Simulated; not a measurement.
## EuMn2Sb2: which magnetic order is lowest

Does EuMn2Sb2 prefer parallel or opposed moments?

Program: an electronic-structure code. Level of theory: PBE with U = 6 eV on Eu f; plane-wave spin-polarised DFT, collinear, PAW, self-consistent single point; PAW set soft_1. Results are calculated unless marked as measured.

### Step 1. Starting point

The structure is trigonal, space group P-3m1 (No. 164). Conventional cell: a = 4.570 Å, b = 4.570 Å, c = 7.660 Å, α = 90.00°, β = 90.00°, γ = 120.00°. Nearest to Eu lie 6 Sb at 3.31 Å. Mn has 4 Sb at 2.76 to 2.79 Å nearest. Sb has 4 Mn at 2.76 to 2.79 Å and 3 Eu at 3.31 Å nearest. Farther neighbours are not listed.

### Step 2. Start 1: ferro +++

The density is converged from the given moments; the state reached depends on that start.

All moments start parallel, the simplest order.

input.yaml

```yaml
crystal:
  lattice:
    - [4.57, 0.0, 0.0]
    - [-2.285, 3.9577360953, 0.0]
    - [0.0, 0.0, 7.66]
  atoms:
    - { symbol: Eu, position: [0.0, 0.0, 0.0], spin: 7.0 }
    - { symbol: Mn, position: [0.3333333333, 0.6666666667, 0.62], spin: 3.5 }
    - { symbol: Mn, position: [0.6666666667, 0.3333333333, 0.38], spin: 3.5 }
    - { symbol: Sb, position: [0.3333333333, 0.6666666667, 0.26] }
    - { symbol: Sb, position: [0.6666666667, 0.3333333333, 0.74] }
magnetization:
  spin_polarized: true
kpoints:
  mp_grid: { grid: [8, 8, 4] }
hamiltonian:
  xc: pbe
  hubbard:
    sites: [{ species: Eu, l: f, u_eff: 6.0 }]
    projectors: ortho-atomic
  pseudopotentials: { kind: paw, paw: { folder: soft_1 } }
scf:
  occupations: { method: fermi_dirac, width: 0.05 }
  lower_state_search: "off"
checkpoint:
  write: ground.run
  compress: false
  write_wavefunctions: false
  write_every: 100000
```

Launch:

```console
$ dft run input.yaml --threads 4 --pin off --max-ram 8192MiB --backend cpu --events-out ev --progress --plain --runs-dir out
```

Numbers of over 12 decimals in the logs are rounded to 6 here.

The program printed:

```text
Engine: dft, x86_64-unknown-linux-gnu
Pseudopotentials: kind: paw
Pseudopotential: Eu, paw, valence charge 17, recommended cutoff 420 eV (normal), soft_1/Eu.paw
Pseudopotential: Mn, paw, valence charge 15, recommended cutoff 420 eV (normal), soft_1/Mn.paw
Pseudopotential: Sb, paw, valence charge 15, recommended cutoff 420 eV (normal), soft_1/Sb.paw
Functional definition: PBE
  parameter kappa = 0.804
  parameter beta = 0.066725
  exchange = pbe_x(kappa = kappa, mu = beta*pi^2/3)
  correlation = pbe_c(beta = beta)
Crystal: 5 atoms, lattice volume = 138.545 Å³
Basis set: ecut = 420 eV, 2719 PW (Γ)
Bands: 55, of which v1, the nominal top of the filled ones, is band 39 counted from 1 (38 counted from 0)
Symmetry: 12 space group operations
Space group: P-3m1 (ITA 164), of the structure as read, at distance tolerance 5.2e-5 Å
Magnetic group: BNS 164.85 (UNI 1315), of the structure as read, at distance tolerance 5.2e-5 Å
k-points: 35 of 256
Non-local potential: Eu, projectors of the file, l = 0: 3, l = 1: 2, l = 2: 2, l = 3: 3
Non-local potential: Mn, projectors of the file, l = 0: 3, l = 1: 2, l = 2: 3, l = 3: 1
Non-local potential: Sb, projectors of the file, l = 0: 2, l = 1: 2, l = 2: 2, l = 3: 1
PAW form: soft (Blöchl's): semilocal exchange-correlation on the pseudo side does not see the compensation charge
PAW one-centre angular grid: Eu, 590 points (default); XC on 64 Gauss nodes
PAW one-centre angular grid: Mn, 590 points (default); XC on 64 Gauss nodes
PAW one-centre angular grid: Sb, 590 points (default); XC on 64 Gauss nodes
Initial density: superposition of atomic densities (chi_scale 0.1, normalization cell)
Starting moments: Σ|m| = 14 μB on 3 of 5 sites
Initial wavefunctions: pseudopotential atomic-orbital guess
Functional: x = pbe(κ = 0.804, μ = 0.219515), c = pbe(β = 0.066725)
SCF iter   1: F=—  HF=-29532.151993 eV  |F-HF|=—  |Δ(HF+E_count)|=         —  Δρ=1.61e-1 (↑1.61e-1 ↓1.17e-1)  dr2=6.35e0  dr2_m=2.37e1  M=14.723 μB ∫|m|=15.011 μB  β_m=1.00  ethr=3.10e-3  ⟨swp⟩=6.2  Hψ=13725  notcnv=0  defer=2
preconditioner: auto → Kerker (q_TF=auto, 2.474 Å⁻¹)  [metal: Δε(μ)=0.009 eV  Ē_g=7.887 eV  σ=0.050 eV  W_gap=0.05  n_scr=36 (ndim 8)  ℏωp=18.9 eV  f_vac=0.007  D(μ)=9.40/eV (n_scr^D=98)]
spin=Collinear: Kerker preconditioning applied to the charge; magnetization (m = ρ↑ − ρ↓) channel mixes plain (no charge-response kernel on spin).
SCF iter   2: F=—  HF=-29526.569605 eV  |F-HF|=—  |Δ(HF+E_count)|=    5.58e0  Δρ=3.32e-2 (↑3.32e-2 ↓2.24e-2)  dr2=1.04e0  dr2_m=7.99e-1  M=15.539 μB ∫|m|=15.801 μB  β_m=1.00  ethr=3.10e-3  ⟨swp⟩=3.0  Hψ=8932  notcnv=0  defer=346
SCF iter   3: F=—  HF=-29528.812550 eV  |F-HF|=—  |Δ(HF+E_count)|=    2.24e0  Δρ=1.57e-2 (↑1.57e-2 ↓8.09e-3)  dr2=6.30e-1  dr2_m=7.94e-2  M=15.807 μB ∫|m|=16.046 μB  β_m=1.00  ethr=1.35e-3  ⟨swp⟩=2.6  Hψ=7121  notcnv=0  defer=330
SCF iter   4: F=—  HF=-29531.365488 eV  |F-HF|=—  |Δ(HF+E_count)|=    2.55e0  Δρ=9.09e-3 (↑9.09e-3 ↓5.26e-3)  dr2=2.05e-1  dr2_m=2.24e-2  M=15.704 μB ∫|m|=15.952 μB  β_m=0.30  ethr=8.18e-4  ⟨swp⟩=3.7  Hψ=7515  notcnv=0  defer=328
SCF iter   5: F=—  HF=-29533.099576 eV  |F-HF|=—  |Δ(HF+E_count)|=    1.73e0  Δρ=6.86e-3 (↑3.56e-3 ↓6.86e-3)  dr2=1.90e-1  dr2_m=1.40e-2  M=15.971 μB ∫|m|=16.191 μB  β_m=1.00  ethr=2.67e-4  ⟨swp⟩=3.2  Hψ=7034  notcnv=0  defer=322
SCF iter   6: F=—  HF=-29533.690848 eV  |F-HF|=—  |Δ(HF+E_count)|=   5.91e-1  Δρ=4.05e-3 (↑4.05e-3 ↓3.26e-3)  dr2=5.20e-2  dr2_m=4.86e-3  M=15.992 μB ∫|m|=16.213 μB  β_m=0.30  ethr=2.46e-4  ⟨swp⟩=3.2  Hψ=7250  notcnv=0  defer=311
SCF iter   7: F=—  HF=-29534.180136 eV  |F-HF|=—  |Δ(HF+E_count)|=   4.89e-1  Δρ=1.76e-3 (↑1.13e-3 ↓1.76e-3)  dr2=7.38e-3  dr2_m=9.50e-4  M=15.972 μB ∫|m|=16.197 μB  β_m=1.00  ethr=6.75e-5  ⟨swp⟩=2.3  Hψ=7223  notcnv=0  defer=302
SCF iter   8: F=—  HF=-29534.344144 eV  |F-HF|=—  |Δ(HF+E_count)|=   1.64e-1  Δρ=9.99e-4 (↑9.99e-4 ↓6.47e-4)  dr2=2.08e-3  dr2_m=3.77e-4  M=15.959 μB ∫|m|=16.188 μB  β_m=1.00  ethr=9.58e-6  ⟨swp⟩=2.5  Hψ=7525  notcnv=0  defer=302
SCF iter   9: F=—  HF=-29534.418162 eV  |F-HF|=—  |Δ(HF+E_count)|=   7.40e-2  Δρ=9.64e-4 (↑5.46e-4 ↓9.64e-4)  dr2=2.42e-3  dr2_m=2.55e-4  M=15.990 μB ∫|m|=16.216 μB  β_m=1.00  ethr=2.69e-6  ⟨swp⟩=2.2  Hψ=7256  notcnv=0  defer=302
SCF iter  10: F=—  HF=-29534.449254 eV  |F-HF|=—  |Δ(HF+E_count)|=   3.11e-2  Δρ=4.35e-4 (↑3.81e-4 ↓4.35e-4)  dr2=7.27e-4  dr2_m=9.29e-5  M=15.998 μB ∫|m|=16.224 μB  β_m=1.00  ethr=2.69e-6  ⟨swp⟩=2.0  Hψ=6128  notcnv=0  defer=302
SCF iter  11: F=—  HF=-29534.465604 eV  |F-HF|=—  |Δ(HF+E_count)|=   1.64e-2  Δρ=4.62e-4 (↑4.62e-4 ↓3.65e-4)  dr2=9.42e-4  dr2_m=7.21e-5  M=16.007 μB ∫|m|=16.231 μB  β_m=0.30  ethr=9.44e-7  ⟨swp⟩=2.3  Hψ=5398  notcnv=0  defer=302
Mixer restart at iter 11: flushing history
spin-set hold released at iteration 11 (site moments contracting): the magnetisation degrees of freedom join the quasi-Newton model from the next iteration; the mixer history was flushed
SCF iter  12: F=—  HF=-29534.473708 eV  |F-HF|=—  |Δ(HF+E_count)|=   8.10e-3  Δρ=3.57e-4 (↑3.36e-4 ↓3.57e-4)  dr2=5.86e-4  dr2_m=7.82e-5  M=16.011 μB ∫|m|=16.234 μB  β_m=0.65  ethr=9.44e-7  ⟨swp⟩=2.0  Hψ=4856  notcnv=0  defer=302
SCF iter  13: F=—  HF=-29534.481992 eV  |F-HF|=—  |Δ(HF+E_count)|=   8.28e-3  Δρ=4.01e-4 (↑1.19e-4 ↓4.01e-4)  dr2=4.84e-4  dr2_m=6.84e-5  M=16.027 μB ∫|m|=16.249 μB  β_m=0.78  ethr=7.61e-7  ⟨swp⟩=2.0  Hψ=6429  notcnv=0  defer=302
SCF iter  14: F=—  HF=-29534.481996 eV  |F-HF|=—  |Δ(HF+E_count)|=   3.63e-6  Δρ=2.54e-4 (↑2.54e-4 ↓1.34e-4)  dr2=1.40e-4  dr2_m=8.39e-6  M=16.022 μB ∫|m|=16.244 μB  β_m=0.76  ethr=6.29e-7  ⟨swp⟩=2.3  Hψ=5251  notcnv=0  defer=302
SCF iter  15: F=—  HF=-29534.481970 eV  |F-HF|=—  |Δ(HF+E_count)|=   2.55e-5  Δρ=3.95e-5 (↑3.95e-5 ↓2.98e-5)  dr2=2.39e-5  dr2_m=3.33e-7  M=16.026 μB ∫|m|=16.247 μB  β_m=0.81  ethr=1.82e-7  ⟨swp⟩=2.0  Hψ=6162  notcnv=0  defer=302
SCF iter  16: F=—  HF=-29534.481968 eV  |F-HF|=—  |Δ(HF+E_count)|=   2.14e-6  Δρ=1.93e-5 (↑1.93e-5 ↓1.52e-5)  dr2=5.37e-6  dr2_m=1.81e-7  M=16.025 μB ∫|m|=16.246 μB  β_m=0.91  ethr=3.11e-8  ⟨swp⟩=1.1  Hψ=3765  notcnv=0  defer=301
SCF iter  17: F=—  HF=-29534.481968 eV  |F-HF|=—  |Δ(HF+E_count)|=   2.21e-7  Δρ=2.13e-5 (↑2.13e-5 ↓1.01e-5)  dr2=2.19e-6  dr2_m=9.85e-8  M=16.024 μB ∫|m|=16.246 μB  β_m=0.74  ethr=6.97e-9  ⟨swp⟩=2.0  Hψ=5542  notcnv=0  defer=301
SCF iter  18: F=—  HF=-29534.481968 eV  |F-HF|=—  |Δ(HF+E_count)|=   3.42e-7  Δρ=7.90e-6 (↑7.90e-6 ↓7.04e-6)  dr2=4.74e-7  dr2_m=1.04e-8  M=16.024 μB ∫|m|=16.246 μB  β_m=0.77  ethr=2.84e-9  ⟨swp⟩=2.0  Hψ=5314  notcnv=0  defer=301
SCF iter  19: F=-29534.481968 eV  HF=-29534.481968 eV  |F-HF|=3.27e-9  |Δ(HF+E_count)|=   2.38e-8  Δρ=2.08e-6 (↑1.31e-6 ↓2.08e-6)  dr2=2.81e-8  dr2_m=8.00e-10  M=16.024 μB ∫|m|=16.245 μB  ethr=1.30e-10  ⟨swp⟩=12.2  Hψ=16452  notcnv=0
SCF 1 converged in 19 iterations: F = -29534.481968 eV  dr2 = 2.81e-8
  greatest PAW one-centre occupation: 1.001 electrons in one spin orbital (limit 2), on the Eu atom at site 0 (counted from 0), in its partial waves of l = 0
SCF converged after 19 iterations
Magnetization: 16.0241 μB (46.5120 up, 30.4880 down)
Absolute magnetization: 16.2612 μB (∫|ρ↑−ρ↓|, with the PAW one-centre terms)
Spin contamination: 0.1760 ħ² per cell (⟨S²⟩ above its minimum at these occupations)
Per-site moments (μB) at R_I (Å): [(7.007114, 1.363629), (4.059094, 1.137510), (4.059094, 1.137510), (-0.034500, 1.137510), (-0.034500, 1.137510)]
Free energy (F): -29534.481968 eV
Harris-Foulkes:  -29534.481968 eV  (|F-HF|=3.27e-9)
Internal energy: -29534.447866 eV  (E = F + TS)
E sigma→0 (E₀):  -29534.464917 eV
Entropy (-TS):   -0.034101 eV (-6.820 meV/atom)
Fermi energy:    9.876786 eV
--- Per-component energies (eV) ---
  E_band       = -1000.253611
  E_kinetic    = 1244.714825
  E_local      = -10942.180217  (includes V_loc(G=0)·N_el)
  E_nonlocal   = 2396.983996
  E_hartree    = 4366.809690
  E_xc         = -554.913055
  E_vxc        = -621.868139  (∫ρ·V_xc dr)
  E_hubbard    = 0.143710  (on-site DFT+U / exact-exchange correction)
  E_vhub       = -20.608053  (the Hubbard potential's part of the band-sum identity)
  E_paw        = -18226.919822  (= ΣΔE_a)
  E_vpaw       = -1790.909992  (= ΣTr[D̂ρ^β])
  E_aug_tail   = 0.000478  (compensation charges beyond the density's cutoff)
  E_ewald      = -7819.087472
  E_smearing   = -0.034101  (= −TS)
  E_closure    = -0.000000  (closes the sum)
  Σ components = -29534.481968   (vs F -29534.481968, Δ=0.00e0)
Occupation matrices written to <dir>
```

Run time: 13 s. Hardware: 4 threads of Intel Xeon at 2.60GHz (Ice Lake), shared host; peak memory 0.84 GiB.

Reading the cycles: dr2 is the Hartree energy of the density residual (eV), the measure of convergence; HF is the Harris–Foulkes estimate of the energy, which meets the free energy F at convergence.

Site moment by atom:

```
atom  site moment (μB)
 Eu1              7.01
 Mn2              4.06
 Mn3              4.06
 Sb4             -0.03
 Sb5             -0.03
```

The run ends ferromagnetic, with moments up to 7.01 μB.

### Step 3. Run 2 (antiferro q=(0,1/2,0) +−−++−)

Wavevectors q are in fractions of the reciprocal vectors of the first cell as typed.

Now an order with opposed moments, at the same cutoff and smearing.

The cell is doubled to 10 atoms to hold this order.

input.yaml, the sections that differ from step 2:

```yaml
crystal:
  lattice:
    - [4.57, 0.0, 0.0]
    - [-4.57, 7.9154721906, 0.0]
    - [0.0, 0.0, 7.66]
  atoms:
    - { symbol: Eu, position: [0.0, 0.0, 0.0], spin: 7.0 }
    - { symbol: Eu, position: [0.0, 0.5, 0.0], spin: -7.0 }
    - { symbol: Mn, position: [0.3333333333, 0.3333333334, 0.62], spin: -3.5 }
    - { symbol: Mn, position: [0.3333333333, 0.8333333333, 0.62], spin: 3.5 }
    - { symbol: Mn, position: [0.6666666667, 0.1666666666, 0.38], spin: 3.5 }
    - { symbol: Mn, position: [0.6666666667, 0.6666666666, 0.38], spin: -3.5 }
    - { symbol: Sb, position: [0.3333333333, 0.3333333334, 0.26] }
    - { symbol: Sb, position: [0.3333333333, 0.8333333333, 0.26] }
    - { symbol: Sb, position: [0.6666666667, 0.1666666666, 0.74] }
    - { symbol: Sb, position: [0.6666666667, 0.6666666666, 0.74] }
kpoints:
  mp_grid: { grid: [8, 4, 4] }
# magnetization, hamiltonian, scf, checkpoint: as in step 2
```

The program printed:

```text
[...]
Crystal: 10 atoms, lattice volume = 277.091 Å³
Basis set: ecut = 420 eV, 5429 PW (Γ)
Bands: 110, of which v1, the nominal top of the filled ones, is band 77 counted from 1 (76 counted from 0)
Symmetry: 4 space group operations
[...]
k-points: 46 of 128
[...]
Starting moments: Σ|m| = 28 μB on 6 of 10 sites
Starting magnetic order: antiferromagnet; a translation exchanges its spin sublattices: spin-degenerate at every k-point
[...]
WARN: the translation (0, 0.5, 0) carries every atom to within crystal.symmetry.tolerance of an atom of its element with the starting moment reversed, but both spin channels are solved: site 2 translated lies 7.07e-11 (fractional; 3.96e-10 Å) from site 3 (counted from 0 in this solve's list of atoms, which can differ from the deck's where the deck declares a space group, asks for a supercell or sets defects), and one [...]
SCF iter   1: F=—  HF=-59065.042328 eV  |F-HF|=—  |Δ(HF+E_count)|=         —  Δρ=1.41e-1 (↑1.41e-1 ↓1.41e-1)  dr2=1.07e1  dr2_m=4.79e1  M=-0.000 μB ∫|m|=30.216 μB  β_m=1.00  ethr=3.10e-3  ⟨swp⟩=6.0  Hψ=37832  notcnv=0  defer=20
[...]
SCF iter   2: F=—  HF=-59053.962839 eV  |F-HF|=—  |Δ(HF+E_count)|=    1.11e1  Δρ=2.59e-2 (↑2.59e-2 ↓2.59e-2)  dr2=1.99e0  dr2_m=1.26e0  M=-0.000 μB ∫|m|=31.238 μB  β_m=1.00  ethr=3.10e-3  ⟨swp⟩=3.0  Hψ=24766  notcnv=0  defer=1740
[...]
spin=Collinear: Resta preconditioning applied to the charge; magnetization (m = ρ↑ − ρ↓) channel mixes plain (no charge-response kernel on spin).
SCF iter   3: F=—  HF=-59058.487287 eV  |F-HF|=—  |Δ(HF+E_count)|=    4.52e0  Δρ=1.06e-2 (↑1.06e-2 ↓1.06e-2)  dr2=1.02e0  dr2_m=7.65e-2  M=0.000 μB ∫|m|=31.371 μB  β_m=1.00  ethr=1.29e-3  ⟨swp⟩=2.0  Hψ=18472  notcnv=0  defer=1870
[...]
SCF iter  19: F=-59069.915273 eV  HF=-59069.915273 eV  |F-HF|=5.04e-9  |Δ(HF+E_count)|=   1.18e-7  Δρ=1.16e-6 (↑1.16e-6 ↓9.92e-7)  dr2=1.95e-8  dr2_m=1.31e-10  M=0.000 μB ∫|m|=31.660 μB  ethr=6.49e-11  ⟨swp⟩=13.7  Hψ=53251  notcnv=0
SCF 1 converged in 19 iterations: F = -59069.915273 eV  dr2 = 1.95e-8
[...]
SCF converged after 19 iterations
Magnetization: 0.0000 μB (77.0000 up, 77.0000 down)
Absolute magnetization: 31.6767 μB (∫|ρ↑−ρ↓|, with the PAW one-centre terms)
[...]
Per-site moments (μB) at R_I (Å): [(6.944000, 1.363629), (-6.944001, 1.363629), (-3.987974, 1.137510), (3.987978, 1.137510), (3.987978, 1.137510), (-3.987974, 1.137510), (0.00191451, 1.137510), (-0.00191705, 1.137510), (-0.00191705, 1.137510), (0.00191451, 1.137510)]
Free energy (F): -59069.915273 eV
[...]
Internal energy: -59069.913995 eV  (E = F + TS)
E sigma→0 (E₀):  -59069.914634 eV
Entropy (-TS):   -0.001278 eV (-0.128 meV/atom)
Fermi energy:    9.724772 eV
[...]
Occupation matrices written to <dir>
```

Run time: 61 s. Hardware: 4 threads; peak memory 2.6 GiB.

Site moment by atom:

```
atom  site moment (μB)
 Eu1              6.94
 Eu2             -6.94
 Mn3             -3.99
 Mn4              3.99
 Mn5              3.99
 Mn6             -3.99
 Sb7              0.00
 Sb8              0.00
 Sb9              0.00
Sb10              0.00
```

The run ends antiferromagnetic, with moments up to 6.94 μB, 95.1 meV an atom below the first run in free energy.

(Continued in part 2 of 2.)

[Logs and program files are shortened in this print: banners, set-up blocks, solver, clock and traceback lines can be left out without a mark of their own.]

[Logs are printed without paths, hosts, clocks, repeated set-up lines and the standing remarks that a program may print on its own settings, such as how far it seeks lower states.]

[Hosts, paths, dates, database ids (printed as entryN), source tags and the programs' standing remarks are cut or masked in the printed files.]

[Where a cell is said to come from a database of computed structures, the database is the Materials Project.]
